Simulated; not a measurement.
## Band gap of HfS2 (layers cut from the bulk crystal) from density functionals to GW

Aim: the gap of HfS2 (layers cut from the bulk crystal) at several levels of theory on one structure, with the time that each takes.

Method: density functionals, hybrids and G0W0, plane waves, PAW.

### 1. The structure

The cell holds 3 atoms: 2 S and 1 Hf. Cell: a = 3.623 Å, b = 3.623 Å, c = 29.000 Å, α = 90.0°, β = 90.0°, γ = 120.0°. It derives from HfS2. Vacuum lies along c.

The structure was relaxed with PBE-D3(BJ). At the settings of the band run the largest force is still 0.07 eV/Å. The runs that relaxed it are not among those shown. Spin-orbit coupling is left out unless a step names it. The Coulomb interaction is cut off across the vacuum.

### 2. PBE on the 6×6×1 mesh

The cheap functional maps the bands first; the places of the edges decide which points the dearer methods must see.

This step: DFT, PBE, plane waves, PAW; PAW set soft_1.

input.yaml reads:

```yaml
crystal:
  lattice:
    - [3.6230536076, 0.0, 0.0]
    - [-1.8115268038, 3.1376564635, 0.0]
    - [0.0, 0.0, 29.0]
  atoms:
    - { symbol: S, position: [0.3333333333, 0.6666666667, 0.4498966028] }
    - { symbol: Hf, position: [0.0, 0.0, 0.5] }
    - { symbol: S, position: [0.6666666667, 0.3333333333, 0.5501033972] }
  periodic: [true, true, false]
kpoints:
  mp_grid: { grid: [6, 6, 1] }
  band_path:
    path:
      - [0, 0, 0]
      - [0.5, 0, 0]
      - [0.3333333333333, 0.3333333333333, 0]
      - [0, 0, 0]
    npoints: 10
hamiltonian:
  xc: pbe
  pseudopotentials: { kind: paw, paw: { folder: soft_1 } }
scf:
  occupations: { method: fermi_dirac, width: 0.02 }
  n_extra_bands: 5
output:
  eigenvalues: true
  forces: true
  stress: true
  write_density: true
  write_potential: true
  elf: true
  volumetric_format: npy
```

Started as:

```bash
> dft run input.yaml --threads 4 --pin off --max-ram 17510MiB --backend cpu --events-out ev --progress --plain --runs-dir out
```

Numbers of over 12 decimals in the logs are rounded to 6 here.

What it wrote:

```text
scf.n_extra_bands = 5 over 19 filled bands (N_el = 38.0): the run solves 24 bands
Engine: dft, aarch64-unknown-linux-gnu
Pseudopotentials: kind: paw
Pseudopotential: S, paw, valence charge 6, recommended cutoff 420 eV (normal), soft_1/S.paw
Pseudopotential: Hf, paw, valence charge 26, recommended cutoff 420 eV (normal), soft_1/Hf.paw
Functional definition: PBE
  parameter kappa = 0.804
  parameter beta = 0.066725
  exchange = pbe_x(kappa = kappa, mu = beta*pi^2/3)
  correlation = pbe_c(beta = beta)
Crystal: 3 atoms, lattice volume = 329.669 Å³
Basis set: ecut = 420 eV, 6337 PW (Γ), exchange–correlation on 50×50×400 points (8 copies of the dense FFT grid, shifted against one another)
Bands: 24, of which v1, the nominal top of the filled ones, is band 19 counted from 1 (18 counted from 0)
Symmetry: 12 space group operations
Space group: P-3m1 (ITA 164), of the structure as read, at distance tolerance 6.9e-5 Å
k-points: 7 of 36
Non-local potential: S, projectors of the file, l = 0: 2, l = 1: 2, l = 2: 1
Non-local potential: Hf, projectors of the file, l = 0: 3, l = 1: 2, l = 2: 2, l = 3: 3
PAW form: soft (Blöchl's): semilocal exchange-correlation on the pseudo side does not see the compensation charge
PAW one-centre angular grid: S, 110 points (default); XC on 64 Gauss nodes
PAW one-centre angular grid: Hf, 590 points (default); XC on 64 Gauss nodes
Initial density: superposition of atomic densities (neutral atoms: chi_scale 0, normalization atom)
Initial wavefunctions: pseudopotential atomic-orbital guess
Functional: x = pbe(κ = 0.804, μ = 0.219515), c = pbe(β = 0.066725)
SCF iter   1: F=—  HF=-17531.937577 eV  |F-HF|=—  |Δ(HF+E_count)|=         —  Δρ=2.41e-2  dr2=3.10e0  ethr=3.10e-3  ⟨swp⟩=16.1  Hψ=1411  notcnv=0
preconditioner: auto → none  [insulator: Δε(μ)=2.187 eV  Ē_g=12.020 eV  σ=0.020 eV  W_gap=1.00  n_scr=16 (ndim 8)  ℏωp=11.2 eV  f_vac=0.769  D(μ)=0.00/eV (n_scr^D=0)  ε∞_Penn≈1.9]
SCF iter   2: F=—  HF=-17531.270056 eV  |F-HF|=—  |Δ(HF+E_count)|=   6.68e-1  Δρ=1.31e-2  dr2=1.16e0  ethr=3.10e-3  ⟨swp⟩=4.0  Hψ=458  notcnv=0  defer=7
SCF iter   3: F=—  HF=-17531.074970 eV  |F-HF|=—  |Δ(HF+E_count)|=   1.95e-1  Δρ=6.41e-3  dr2=2.62e-1  ethr=3.06e-3  ⟨swp⟩=4.6  Hψ=416  notcnv=0  defer=7
SCF iter   4: F=—  HF=-17531.030607 eV  |F-HF|=—  |Δ(HF+E_count)|=   4.44e-2  Δρ=3.20e-3  dr2=2.78e-2  ethr=6.89e-4  ⟨swp⟩=3.3  Hψ=338  notcnv=0  defer=7
SCF iter   5: F=—  HF=-17531.033317 eV  |F-HF|=—  |Δ(HF+E_count)|=   2.71e-3  Δρ=8.93e-4  dr2=1.63e-3  ethr=7.32e-5  ⟨swp⟩=4.0  Hψ=412  notcnv=0  defer=7
SCF iter   6: F=—  HF=-17531.032674 eV  |F-HF|=—  |Δ(HF+E_count)|=   6.43e-4  Δρ=3.01e-4  dr2=4.82e-4  ethr=4.28e-6  ⟨swp⟩=2.6  Hψ=319  notcnv=0  defer=7
SCF iter   7: F=—  HF=-17531.032573 eV  |F-HF|=—  |Δ(HF+E_count)|=   1.01e-4  Δρ=4.11e-5  dr2=5.85e-6  ethr=1.27e-6  ⟨swp⟩=3.0  Hψ=350  notcnv=0  defer=7
SCF iter   8: F=—  HF=-17531.032623 eV  |F-HF|=—  |Δ(HF+E_count)|=   5.00e-5  Δρ=1.05e-5  dr2=3.63e-7  ethr=1.54e-8  ⟨swp⟩=3.4  Hψ=405  notcnv=0  defer=6
SCF iter   9: F=—  HF=-17531.032623 eV  |F-HF|=—  |Δ(HF+E_count)|=   9.09e-8  Δρ=7.13e-6  dr2=4.20e-7  ethr=2.63e-10  ⟨swp⟩=27.0  Hψ=2097  notcnv=0
SCF iter  10: F=-17531.032623 eV  HF=-17531.032623 eV  |F-HF|=1.27e-9  |Δ(HF+E_count)|=   8.74e-8  Δρ=5.25e-7  dr2=1.12e-9  ethr=2.63e-10  ⟨swp⟩=11.7  Hψ=1656  notcnv=0
SCF 1 converged in 10 iterations: F = -17531.032623 eV  dr2 = 1.12e-9
[...]
NSCF: frozen V_eff on 31 k-points
WARN: The input density's exchange-correlation potential varies sharply where the density is thin. Do not read a vacuum level from v_tot or v_xc, or from such a field of the output density. On a cell that repeats whose density bears no net charge and no dipole along the vacuum's axis use v_es (v_loc + v_h of the components); under efield.dipole_correction with no amplitude use v_es + v_field, which holds any external [...]
SCF converged after 10 iterations
Free energy (F): -17531.032623 eV
Harris-Foulkes:  -17531.032623 eV  (|F-HF|=1.27e-9)
Internal energy: -17531.032623 eV  (E = F + TS)
E sigma→0 (E₀):  -17531.032623 eV
Fermi energy:    -5.736758 eV
--- Per-component energies (eV) ---
  E_band       = -790.109247
  E_kinetic    = 615.928056
  E_local      = -78347.938553  (includes V_loc(G=0)·N_el)
  E_nonlocal   = 130.046555
  E_hartree    = 38655.011392
  E_xc         = -443.776919
  E_vxc        = -419.365345  (∫ρ·V_xc dr)
  E_paw        = -8914.797872  (= ΣΔE_a)
  E_vpaw       = -78.808834  (= ΣTr[D̂ρ^β])
  E_aug_tail   = 0.000081  (compensation charges beyond the density's cutoff)
  E_ewald      = 30774.494638
  E_smearing   = -0.000000  (= −TS)
  E_closure    = -0.000000  (closes the sum)
  Σ components = -17531.032623   (vs F -17531.032623, Δ=0.00e0)
--- Forces (eV/Å), atoms counted from 1 ---
  atom   1  S     -0.00000000    -0.00000000    -0.06809637
  atom   2  Hf    -0.00000000    -0.00000000     0.00000000
  atom   3  S     -0.00000000     0.00000000     0.06809637
  max |Σ_I F_I| component: 1.85e-17 eV/Å
--- 2D stress c σ (N/m, compression-positive) ---
        1.031413       0.000000       0.000000
        0.000000       1.031413       0.000000
        0.000000       0.000000       0.000000
  P = ½ c Tr σ = 1.0314 N/m
--- Band table (eV; the first three rows and the last of 7) ---
  k-point 0: bands = [... 15 lower, -8.9669, -7.2543, -6.3431, -6.3431, -4.2921, -4.2921, -3.5772, -1.0358, ... 1 higher]
  k-point 1: bands = [... 15 lower, -8.8209, -7.8629, -6.9300, -6.8542, -4.4299, -3.5168, -3.0534, -1.4632, ... 1 higher]
  k-point 2: bands = [... 15 lower, -8.8874, -8.7050, -7.3870, -7.2489, -4.9391, -2.6043, -2.3754, -0.6305, ... 1 higher]
  k-point 6: bands = [... 15 lower, -9.7974, -8.2327, -8.2327, -8.1520, -3.5385, -2.7310, -2.7310, -0.4134, ... 1 higher]
```

The job ended after 2.6 s (4 threads of Arm Neoverse V2, shared host; peak memory 0.58 GiB).

This step gave:

* filled bands: 19
* gap: 1.221 eV
* valence top at: Γ
* conduction bottom at: M
* least direct gap: 2.051 eV
* cell height: 29.00 Å
* thickness between outer atoms: 2.906 Å
* ionisation potential (top face): 6.343 eV
* electron affinity (top face): 5.122 eV

The gap is indirect, with the least direct gap 0.83 eV higher.

### 3. PBE+SOC on the 6×6×1 mesh

The many-body steps leave out spin-orbit coupling, so its effect is taken from a two-component run, with twice the bands.

This step: DFT, PBE with spin-orbit coupling, plane waves, PAW; PAW set soft_1.

input.yaml, the sections that differ from step 2:

```yaml
kpoints:
  mp_grid: { grid: [6, 6, 1] }
  band_path:
    path: [[0.0, 0.0, 0.0], [0.5, 0.0, 0.0], [0.3333333333, 0.3333333333, 0.0]]
    npoints: 1
hamiltonian:
  xc: pbe
  pseudopotentials: { kind: paw_fr, paw: { folder: soft_1 } }
scf:
  occupations: { method: fermi_dirac, width: 0.02 }
  n_extra_bands: 10
magnetization:
  noncollinear: true
  spin_orbit: true
# crystal, output: as in step 2
```

What it wrote:

```text
[...]
non-collinear run that drives no moment, with spin-orbit: no starting moment large enough to seed its density (crystal.atoms[].spin), no starting occupations that ask for one, no magnetisation constraint and no magnetic field, so the semilocal B_xc is pinned to zero
Crystal: 3 atoms, lattice volume = 329.669 Å³
Basis set: ecut = 420 eV, 6337 PW (Γ), exchange–correlation on 50×50×400 points (8 copies of the dense FFT grid, shifted against one another)
Bands: 48, of which v1, the nominal top of the filled ones, is band 38 counted from 1 (37 counted from 0)
Symmetry: 12 space group operations + 12 with time reversal
[...]
k-points: 7 of 36
Projection manifold: j_resolved (fully-relativistic pseudo-atomic orbitals)
[...]
Fermi energy:    -5.706969 eV
[...]
--- Forces (eV/Å), atoms counted from 1 ---
  atom   1  S     -0.00000000    -0.00000000    -0.05553407
  atom   2  Hf     0.00000000     0.00000000     0.00000000
  atom   3  S     -0.00000000     0.00000000     0.05553407
  max |Σ_I F_I| component: 9.25e-18 eV/Å
--- 2D stress c σ (N/m, compression-positive) ---
        0.936589       0.000000       0.000000
       -0.000000       0.936589       0.000000
        0.000000       0.000000       0.000000
  P = ½ c Tr σ = 0.9366 N/m
--- Band table (eV; the first three rows and the last of 7) ---
  k-point 0: bands = [... 34 lower, -6.4093, -6.4093, -6.2755, -6.2755, -4.3147, -4.3147, -4.2811, -4.2811, ... 6 higher]
  k-point 1: bands = [... 34 lower, -6.9628, -6.9628, -6.8178, -6.8178, -4.4279, -4.4279, -3.5316, -3.5316, ... 6 higher]
  k-point 2: bands = [... 34 lower, -7.4224, -7.4224, -7.2126, -7.2126, -4.9329, -4.9329, -2.6433, -2.6433, ... 6 higher]
  k-point 6: bands = [... 34 lower, -8.2242, -8.2242, -8.1211, -8.1211, -3.5437, -3.5437, -2.8381, -2.8381, ... 6 higher]
[key lines of the parts left out:]
SCF converged after 9 iterations
Magnetization: |M| = 0.0000 μB,  M = (+0.0000, +0.0000, +0.0000) μB
Free energy (F): -17549.687251 eV
```

It took 10 s on 4 threads; peak memory 1.3 GiB; 38 s of CPU time.

Numbers from this step:

- gap: 1.159 eV
- valence top at: Γ
- conduction bottom at: M
- least direct gap: 1.961 eV
- cell height: 29.00 Å
- thickness between outer atoms: 2.906 Å
- ionisation potential (top face): 6.275 eV
- electron affinity (top face): 5.116 eV

The gap stands −0.06 eV against PBE.

### 4. HSE06 on the 6×6×1 mesh

The screened hybrid is the usual rung above semilocal functionals: a quarter of exact exchange, cut off beyond a few ångström.

This step: DFT, HSE06, plane waves, PAW; PAW set soft_1.

input.yaml, the sections that differ from step 3:

```yaml
hamiltonian:
  xc: hse06
  pseudopotentials: { kind: paw, paw: { folder: soft_1 } }
scf:
  occupations: { method: fixed }
  n_extra_bands: 5
output:
  eigenvalues: true
# crystal, kpoints: as in step 3
# magnetization: removed
```

What it wrote:

```text
[...]
davidson cushion auto → on  (no smearing: the cushion is to keep the highest requested band from converging to the state above it; pin scf.eigensolver.cushion to override)
Crystal: 3 atoms, lattice volume = 329.669 Å³
Basis set: ecut = 420 eV, 6337 PW (Γ)
Bands: 24, of which v1, the nominal top of the filled ones, is band 19 counted from 1 (18 counted from 0)
[... 1 set-up line as in the run before ...]
[...]
k-points: 7 of 36
[...]
k-point 0: bands = [... 15 lower, -9.8895, -7.9737, -6.9936, -6.9936, -3.9795, -3.9795, -3.1797, -0.7689, ... 1 higher]
  k-point 1: bands = [... 15 lower, -9.7385, -8.6127, -7.6026, -7.5517, -4.1531, -3.1514, -2.6451, -1.1226, ... 1 higher]
  k-point 2: bands = [... 15 lower, -9.7823, -9.6137, -8.1512, -7.9925, -4.7207, -2.1197, -1.8939, -0.2455, ... 1 higher]
  k-point 6: bands = [... 15 lower, -10.8078, -9.0860, -9.0860, -9.0386, -3.1514, -2.2879, -2.2879, 0.0199, ... 1 higher]
  the weakly bound empty levels are not read free of the cell's end (exact_exchange)
[key lines of the parts left out:]
Free energy (F): -17532.677998 eV
Fermi energy:    -6.993614 eV
```

Elapsed: 39 s, on 4 threads; peak memory 4.1 GiB; 2.4 min of CPU time.

Numbers from this step:

* gap: 2.060 eV
* valence top at: Γ
* conduction bottom at: M
* least direct gap: 3.014 eV
* ionisation potential (top face): 6.994 eV
* electron affinity (top face): 4.934 eV

The gap stands +0.84 eV against PBE.

### 5. G0W0@PBE, 6×6×1 mesh, 264 empty bands, screening to 50 eV, PAW set soft_1 files

G0W0 replaces the xc potential by the self-energy, built once from these orbitals. Only a window of levels is corrected, while the sums run over the empty bands that the input names. This step takes PAW set soft_1 files.

This step: G0W0 on PBE, plane waves, PAW; PAW set soft_1.

Edit input.yaml of step 4 so:

```diff
@@ -12,7 +12,4 @@
   mp_grid: { grid: [6, 6, 1] }
-  band_path:
-    path: [[0.0, 0.0, 0.0], [0.5, 0.0, 0.0], [0.3333333333, 0.3333333333, 0.0]]
-    npoints: 1
 hamiltonian:
-  xc: hse06
+  xc: pbe
   pseudopotentials: { kind: paw, paw: { folder: soft_1 } }
@@ -20,4 +17,8 @@
   occupations: { method: fixed }
-  n_extra_bands: 5
-output:
-  eigenvalues: true
+  convergence: { dr2_threshold: 1.0e-10 }
+gw:
+  n_empty_bands: 264
+  ecut_chi: 50.0
+  qp_bands: [v2, c2]
+  qp_kpoints: band_edges
+  screening: { model: contour_deformation }
```

What it wrote:

```text
[...]
Crystal: 3 atoms, lattice volume = 329.669 Å³
Basis set: ecut = 420 eV, 6337 PW (Γ)
Bands: 23, of which v1, the nominal top of the filled ones, is band 19 counted from 1 (18 counted from 0)
[... 1 set-up line as in the run before ...]
[...]
k-points: 7 of 36
[...]
1    21     -3.5168   -11.2150    -4.4024   -16.5166  0.7230    -2.5790    -2.6176  root
[...]
6    18     -8.2326   -18.3705     2.7847   -15.1564  0.6833    -8.6704    -8.6620  root
     6    19     -8.1520   -18.1466     2.8783   -14.7260  0.7011    -8.7069    -8.6943  root
     6    20     -3.5384   -10.2879    -4.6562   -15.8169  0.7303    -2.6281    -2.6656  root
     6    21     -2.7309   -10.9506    -4.7054   -16.5585  0.7062    -1.7935    -1.8284  root
[key lines of the parts left out:]
SCF converged after 12 iterations
Free energy (F): -17531.032644 eV
Fermi energy:    -6.343030 eV
```

Wall time 48 s (4 threads); peak memory 1.6 GiB; 3.1 min of CPU time.

Numbers from this step:

```yaml
bands_summed: 283
plane_waves_in_the_screening_matrix: 249
g0w0_gap_on_the_mesh: 2.331 eV
k_of_the_valence_top: 0, 0, 0
k_of_the_conduction_bottom: 0, -0.5, 0
starting_gap_on_the_mesh: 1.221 eV
least_direct_g0w0_gap_on_the_computed_points: 3.284 eV
```

The gap on the mesh goes from 1.22 eV to 2.33 eV, a correction of +1.11 eV. Between the two edge states, bare exchange in place of the xc potential would open the gap by 6.60 eV, and correlation takes back 5.49 eV.

### 6. All levels together

Times are wall times on 4 threads of Arm Neoverse V2, shared host, good to a factor of about two. G0W0 rows are gaps on the mesh, lowered by the amount that the mesh misses the start's edges, a rough step that assumes the same correction there, and left as they are where G0W0 moved an edge. Each GW time includes its own self-consistent start, and the row with a band path holds that path's cost.

| level | mesh | empty bands, cutoff | gap (eV) | least direct gap (eV) | time |
| --- | --- | --- | --- | --- | --- |
| PBE | 6×6×1 | - | 1.22 | 2.05 | 2.6 s |
| PBE+SOC | 6×6×1 | - | 1.16 | 1.96 | 10 s |
| HSE06 | 6×6×1 | - | 2.06 | 3.01 | 39 s |
| G0W0@PBE | 6×6×1 | 264, 50 eV | 2.33 | - | 48 s |

### 7. Summary of results

| Property | Result |
| --- | --- |
| PBE | 1.22 eV |
| PBE+SOC | 1.16 eV |
| HSE06 | 2.06 eV |
| G0W0@PBE | 2.33 eV (283 bands) |
| how G0W0 is read | gap on the mesh, lowered by the amount that the mesh misses the start's edges, a rough step that assumes the same correction there |
| known limits | not at the basis limit; coarse mesh for a sheet; no spin-orbit coupling |

In words: No functional comes within 0.25 eV of G0W0@PBE. Of the functionals, HSE06 lies nearest G0W0@PBE (−0.27 eV). Spin-orbit coupling changes the PBE gap by −0.06 eV; only rows marked SOC hold it. Bands and cutoff are finite, so the gap is not at the basis limit. The miss can reach some tenths of an eV and take either sign; the mesh is an error of its own. The mesh in the plane is coarse for a sheet; gap and any exciton binding can still move on denser ones.

[Paths, hosts, dates, memory and timing lines, banners, echoed tables and standing remarks are left out of the program output.]

[Logs are printed without paths, hosts, clocks, repeated set-up lines and the standing remarks that a program may print on its own settings, such as how far it seeks lower states.]

[Runs of the session that timed out or met a known fault of the program may be left out.]

[Cells called generated may have been cut or substituted from an entry of the Crystallography Open Database or the Materials Project.]

[Hosts, paths, dates, database ids (printed as entryN), source tags and the programs' standing remarks are cut or masked in the printed files.]
